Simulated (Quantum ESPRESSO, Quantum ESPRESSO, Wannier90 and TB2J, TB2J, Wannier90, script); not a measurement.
**FeO: a test of exchange couplings that could not be completed**

Aim: exchange couplings of FeO from a Wannier model, and a test of them on the energies of other orders.

Main program and level: Quantum ESPRESSO, Wannier90 and TB2J; PBE, plane waves, collinear spins.

Report form: the programs' logs are mostly left out.

The database entry behind the starting cell differs from later determinations by our own check (inexact against later determinations), so it need not match the best structure at ambient conditions.

**1. Set-up**

The structure is cubic, space group Fm-3m (No. 225). Conventional cell: a = 4.311 Å, b = 4.311 Å, c = 4.311 Å, α = 90.00°, β = 90.00°, γ = 90.00°. Fe has 6 O at 2.16 Å nearest. Nearest to O lie 6 Fe at 2.16 Å. Farther neighbours and most contacts between anions are not listed.

The cell is taken from the Crystallography Open Database. 

**2. The magnetic state**

Isotropic couplings come from the two spin channels of a collinear state, so this run has no spin–orbit coupling. It also sets the energy scale for the windows.

Starting order: parallel moments.

The input, scf.in:

```
&control
  calculation = 'scf', prefix = 'w', outdir = './tmp', pseudo_dir = './pseudo'
/
&system
  ibrav = 0, nat = 2, ntyp = 2
  ecutwfc = 77
  occupations = 'smearing', smearing = 'fd', degauss = 0.003675
  nbnd = 17
  nspin = 2
  starting_magnetization(1) = 0.375
/
&electrons
  conv_thr = 1e-09, mixing_beta = 0.4, mixing_mode = 'plain', electron_maxstep = 100
/
CELL_PARAMETERS angstrom
 0.00000000 2.15540000 2.15540000
 2.15540000 0.00000000 2.15540000
 2.15540000 2.15540000 0.00000000
ATOMIC_SPECIES
 Fe 1.0 Fe.upf
 O 1.0 O.upf
ATOMIC_POSITIONS crystal
 Fe 0.00000000 0.00000000 0.00000000
 O 0.50000000 0.50000000 0.50000000
K_POINTS automatic
 8 8 8 0 0 0
```

The run is started by

```bash
OMP_NUM_THREADS=1 mpirun -n 4 pw.x -nk 4 -in scf.in > scf.out
```

Wall time 8.2 s (4 MPI ranks of Arm Neoverse V1, shared host).

Read from the output:

- Fermi energy: 14.73 eV
- magnetization: 4 μB
- absolute magnetization: 4.02 μB

Spin moment in the sphere by atom:

```tsv
atom	spin moment in the sphere (μB)
Fe1	3.47
O2	0.32
```

The run ends ferromagnetic, in the typed pattern.

**3. States on the Wannier mesh**

This interface needs every point of a uniform mesh, without symmetry, and many empty states for the outer window.

The input, nscf.in:

```
&control
  calculation = 'nscf', prefix = 'w', outdir = './tmp', pseudo_dir = './pseudo', verbosity = 'low'
/
&system
  ibrav = 0, nat = 2, ntyp = 2
  ecutwfc = 77
  occupations = 'smearing', smearing = 'fd', degauss = 0.003675
  nbnd = 21
  nspin = 2
  starting_magnetization(1) = 0.375
  nosym = .true., noinv = .true.
/
&electrons
  conv_thr = 1e-09, mixing_beta = 0.4, mixing_mode = 'plain', electron_maxstep = 100, diago_full_acc = .true.
/
CELL_PARAMETERS angstrom
 0.00000000 2.15540000 2.15540000
 2.15540000 0.00000000 2.15540000
 2.15540000 2.15540000 0.00000000
ATOMIC_SPECIES
 Fe 1.0 Fe.upf
 O 1.0 O.upf
ATOMIC_POSITIONS crystal
 Fe 0.00000000 0.00000000 0.00000000
 O 0.50000000 0.50000000 0.50000000
K_POINTS crystal
216
 0.0000000000 0.0000000000 0.0000000000 0.00462963
 0.0000000000 0.0000000000 0.1666666667 0.00462963
 0.0000000000 0.0000000000 0.3333333333 0.00462963
 ... (the rest of the uniform mesh)
```

The run is started by

```bash
OMP_NUM_THREADS=1 mpirun -n 4 pw.x -nk 4 -in nscf.in > nscf.out
```

Run time: 39 s. Hardware: 4 MPI ranks.

**4. The interface to Wannier90, spin up**

Overlaps and projections are written for Wannier90; the same call with spin_component = 'down' serves the other channel.

The input, pw2wan.in:

```
&inputpp
  outdir = './tmp', prefix = 'w', seedname = 'w_up'
  write_mmn = .true., write_amn = .true., spin_component = 'up'
/
```

The run is started by

```bash
OMP_NUM_THREADS=1 mpirun -n 4 pw2wannier90.x -in pw2wan.in > pw2wannier90_up.out
```

It took 13 s on 4 MPI ranks.

**5. Wannier90, spin up**

Wannier90 first disentangles the subspace, then fixes the gauge.

The input, w_up.win:

```
num_wann = 10
num_bands = 17
exclude_bands = 1-4
dis_win_max = 35.2
dis_froz_max = 17.73
dis_num_iter = 200
dis_conv_tol = 1e-7
dis_mix_ratio = 0.8
num_iter = 100
conv_tol = 1e-6
conv_window = 4
num_print_cycles = 50
guiding_centres = true
write_hr = true
write_xyz = true
begin projections
f=0.000000,0.000000,0.000000:s;d
f=0.500000,0.500000,0.500000:s;p
end projections
begin unit_cell_cart
ang
 0.00000000 2.15540000 2.15540000
 2.15540000 0.00000000 2.15540000
 2.15540000 2.15540000 0.00000000
end unit_cell_cart
begin atoms_frac
Fe 0.00000000 0.00000000 0.00000000
O 0.50000000 0.50000000 0.50000000
end atoms_frac
mp_grid = 6 6 6
begin kpoints
 0.0000000000 0.0000000000 0.0000000000
 0.0000000000 0.0000000000 0.1666666667
 0.0000000000 0.0000000000 0.3333333333
 ... (the rest of the uniform mesh)
end kpoints
```

The run is started by

```bash
OMP_NUM_THREADS=1 mpirun -n 4 wannier90.x w_up > wannier90_up.out
```

Read from the output:

```yaml
gauge_invariant_spread: 6.017 Å²
diagonal_spread: 0 Å²
off_diagonal_spread: 0.9907 Å²
total_spread: 7.008 Å²
```

Interpolated by postw90 (geninterp) along a path through the zone, the model misses the run's bands near the Fermi energy by 55 meV r.m.s. (156 meV at most).

**6. Subspace and localisation, spin down**

w_dn.win is the same file as w_up.win; the overlaps are those of the other spin channel.

The run is started by

```bash
OMP_NUM_THREADS=1 mpirun -n 4 wannier90.x w_dn > wannier90_dn.out
```

Numbers from this step:

* gauge-invariant spread: 6.669 Å²
* diagonal spread: 0 Å²
* off-diagonal spread: 1.099 Å²
* total spread: 7.768 Å²

Interpolated by postw90 (geninterp) along a path through the zone, the model misses the run's bands near the Fermi energy by 8.8 meV r.m.s. (80 meV at most).

**7. Couplings by TB2J**

The run is started by

```bash
OMP_NUM_THREADS=1 wann2J.py --posfile POSCAR --efermi 14.7348 --kmesh 9 9 9 --elements Fe --prefix_up w_up --prefix_down w_dn --emin -22.0 --nz 60 --rcut 8 --np 1 --output_path TB2J_results > tb2j.out
```

The first shells as TB2J gives them (meV; mean, least and largest), not tested:

```tsv
pair	distance (Å)	pairs	mean	least	largest
Fe-Fe	3.048	12	4.00	4.00	4.01
Fe-Fe	4.311	6	-14.2	-14.2	-14.2
Fe-Fe	5.280	24	0.0231	0.0215	0.0241
Fe-Fe	6.096	12	-0.0204	-0.0235	-0.0173
Fe-Fe	6.816	24	-0.0889	-0.0909	-0.0869
```

**8. Order ferro +**

The input, order.in:

```
&control
  calculation = 'scf', prefix = 'w', outdir = './tmp', pseudo_dir = './pseudo'
/
&system
  ibrav = 0, nat = 2, ntyp = 2
  ecutwfc = 77
  occupations = 'smearing', smearing = 'fd', degauss = 0.003675
  nspin = 2
  starting_magnetization(1) = 0.375
/
&electrons
  conv_thr = 1e-07, mixing_beta = 0.25, mixing_mode = 'local-TF', electron_maxstep = 100
/
CELL_PARAMETERS angstrom
 0.00000000 2.15540000 2.15540000
 2.15540000 0.00000000 2.15540000
 2.15540000 2.15540000 0.00000000
ATOMIC_SPECIES
 Fe 1.0 Fe.upf
 O 1.0 O.upf
ATOMIC_POSITIONS crystal
 Fe 0.00000000 0.00000000 0.00000000
 O 0.50000000 0.50000000 0.50000000
K_POINTS automatic
 12 12 12 0 0 0
```

The run is started by

```bash
OMP_NUM_THREADS=1 mpirun -n 4 pw.x -nk 4 -in order.in > order.out
```

Wall time 14 s (4 MPI ranks); 57 s of CPU time.

The run ends ferromagnetic, with a largest moment of 3.47 μB and -0.001 eV an atom from the first run.

**9. Order antiferro q=(0,1/2,1/2) +−**

The input, order.in:

```
&control
  calculation = 'scf', prefix = 'w', outdir = './tmp', pseudo_dir = './pseudo'
/
&system
  ibrav = 0, nat = 4, ntyp = 3
  ecutwfc = 77
  occupations = 'smearing', smearing = 'fd', degauss = 0.003675
  nspin = 2
  starting_magnetization(1) = 0.375
  starting_magnetization(2) = -0.375
/
&electrons
  conv_thr = 1e-07, mixing_beta = 0.25, mixing_mode = 'local-TF', electron_maxstep = 100
/
CELL_PARAMETERS angstrom
 0.00000000 2.15540000 2.15540000
 4.31080000 0.00000000 4.31080000
 4.31080000 2.15540000 2.15540000
ATOMIC_SPECIES
 Fe1 1.0 Fe.upf
 Fe2 1.0 Fe.upf
 O 1.0 O.upf
ATOMIC_POSITIONS crystal
 Fe1 0.00000000 0.00000000 0.00000000
 Fe2 0.00000000 0.50000000 0.00000000
 O 0.50000000 0.00000000 0.50000000
 O 0.50000000 0.50000000 0.50000000
K_POINTS automatic
 12 12 12 0 0 0
```

Run time: 5.6 min. Hardware: 4 MPI ranks.

The run ends antiferromagnetic, with a largest moment of 3.39 μB and 0.122 eV an atom from the first run.

**10. Order antiferro q=(0,0,1/2) +−**

This run holds the same structure in another cell (b 6.096 → 3.048 Å, c 5.280 → 6.096 Å, α 30.0 → 60.0°, β 54.7 → 60.0°).

order.in: that of step 9 with these lines changed.

```diff
@@ -16,4 +16,4 @@
  0.00000000 2.15540000 2.15540000
- 4.31080000 0.00000000 4.31080000
- 4.31080000 2.15540000 2.15540000
+ 2.15540000 0.00000000 2.15540000
+ 4.31080000 4.31080000 0.00000000
 ATOMIC_SPECIES
@@ -24,6 +24,6 @@
  Fe1 0.00000000 0.00000000 0.00000000
- Fe2 0.00000000 0.50000000 0.00000000
- O 0.50000000 0.00000000 0.50000000
- O 0.50000000 0.50000000 0.50000000
+ Fe2 0.00000000 0.00000000 0.50000000
+ O 0.50000000 0.50000000 0.25000000
+ O 0.50000000 0.50000000 0.75000000
 K_POINTS automatic
- 12 12 12 0 0 0
+ 12 12 6 0 0 0
```

Wall time 1.8 min (4 MPI ranks).

The run ends antiferromagnetic, with a largest moment of 3.33 μB and 0.025 eV an atom from the first run.

**11. Results**

- test of the couplings: not completed

**Reading.** The Wannier model misses the run's bands near the Fermi energy by more than the limits of 50 meV r.m.s. or 400 meV, so its couplings aren't tested.

[Logs and program files are shortened in this print: banners, set-up blocks, solver, clock and traceback lines can be left out without a mark of their own.]

[Logs are printed without paths, hosts, clocks, repeated set-up lines and the standing remarks that a program may print on its own settings, such as how far it seeks lower states.]

[Hosts, paths, dates, database ids (printed as entryN), source tags and the programs' standing remarks are cut or masked in the printed files.]

[Where a cell is said to come from a database of computed structures, the database is the Materials Project.]

[Lattice constants of own cells that a recipe calls measured were typed without a cited source.]

[This study's Quantum ESPRESSO runs used version 7.5.]
